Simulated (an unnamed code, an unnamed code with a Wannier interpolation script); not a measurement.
In doubt: one-shot GW on d or f shells is unsure, so the values of those runs are not to be relied on.

Rows from a G0W0 calculation on FeS2 (Marcasite) (unnamed code; G0W0 on LDA, plane waves, PAW; 4×4×6 mesh, 336 empty bands, screening to 150 eV), in eV. Spin-orbit coupling is left out.

The database entry behind the starting cell differs from later determinations by our own check (an axis about 0.6 % short against later determinations), so it need not match the best structure at ambient conditions.

| row | Σx | Σc | Vxc | Z |
| --- | --- | --- | --- | --- |
| A | -23.63 | -4.28 | -28.80 | 0.67 |
| B | -25.83 | -3.74 | -30.55 | 0.67 |
| C | -11.97 | -3.78 | -15.97 | 0.75 |
| D | -34.64 | 5.87 | -29.51 | 0.65 |
| E | -30.44 | 2.65 | -28.63 | 0.66 |
| F | -23.65 | -4.33 | -28.92 | 0.67 |

Question: Which rows are filled states and which are empty ones, and how can one tell?

Filled: D and E. Empty: A, B, C and F. The sign of Σc tells: for a filled state bare exchange, which holds its interaction with itself, lies below Vxc (Σx − Vxc is -1.8 eV or lower here) and screening gives part back as a positive Σc. For an empty state Σx lies above Vxc (+4.0 eV or more) and the Coulomb hole leaves Σc negative.

Cost of the run (unnamed code, G0W0, LDA, FeS2, 6 atoms, k-mesh 4×4×6, cutoff 420 eV, 336 empty bands, screening cutoff 150 eV, contour deformation): 11 min of wall time on 16 threads of Arm Neoverse V2, shared host.

[Runs of the session that timed out or met a known fault of the program may be left out.]

[Hosts, paths, dates, database ids (printed as entryN), source tags and the programs' standing remarks are cut or masked in the printed files.]
